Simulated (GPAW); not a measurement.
Planning a run of GPAW 26.7.0 on ZnBr2 (R-3m). The input:

```python
import json
import numpy as np
from gpaw.mpi import world
from gpaw.response.g0w0 import G0W0

gw = G0W0('full.gpw',
    filename='gw',
    kpts=[0, 12],
    bands=(11, 15),
    ecut=60,
    nbands=97,
    integrate_gamma='WS',
    ppa=True)
gw.calculate()
res = {mode: {k: v for k, v in r.items() if k != 'sigma_eskwn'}
       for mode, r in gw.all_results.items()}

if world.rank == 0:
    with open('result.json', 'w') as f:
        json.dump(res, f, default=lambda x: x.tolist())
```

```sh
mpirun -n 4 gpaw python run.py
```

The stored states that it reads are on a 4×4×4 mesh. The structure is trigonal, space group R-3m (No. 166). The conventional cell has a = 3.809 Å, b = 3.809 Å, c = 22.056 Å, α = 90.00°, β = 90.00°, γ = 120.00°. Nearest to Zn lie 6 Br at 2.65 Å. Br has 3 Zn at 2.65 Å nearest. Farther neighbours and most contacts between anions are not listed.

Question: How long will it take on 4 MPI ranks of Arm Neoverse V2, shared host, and how much memory?

It took 4 min; on shared hardware allow 2 min to 8 min. Peak host memory was 2.8 GiB.

The screening grows as filled bands × empty bands × pairs of k points, times the square of the screening basis for the matrix.

[Paths, hosts, dates, memory and timing lines, banners, echoed tables and standing remarks are left out of the program output.]

[Logs are printed without paths, hosts, clocks, repeated set-up lines and the standing remarks that a program may print on its own settings, such as how far it seeks lower states.]

[Runs of the session that timed out or met a known fault of the program may be left out.]

[Hosts, paths, dates, database ids (printed as entryN), source tags and the programs' standing remarks are cut or masked in the printed files.]
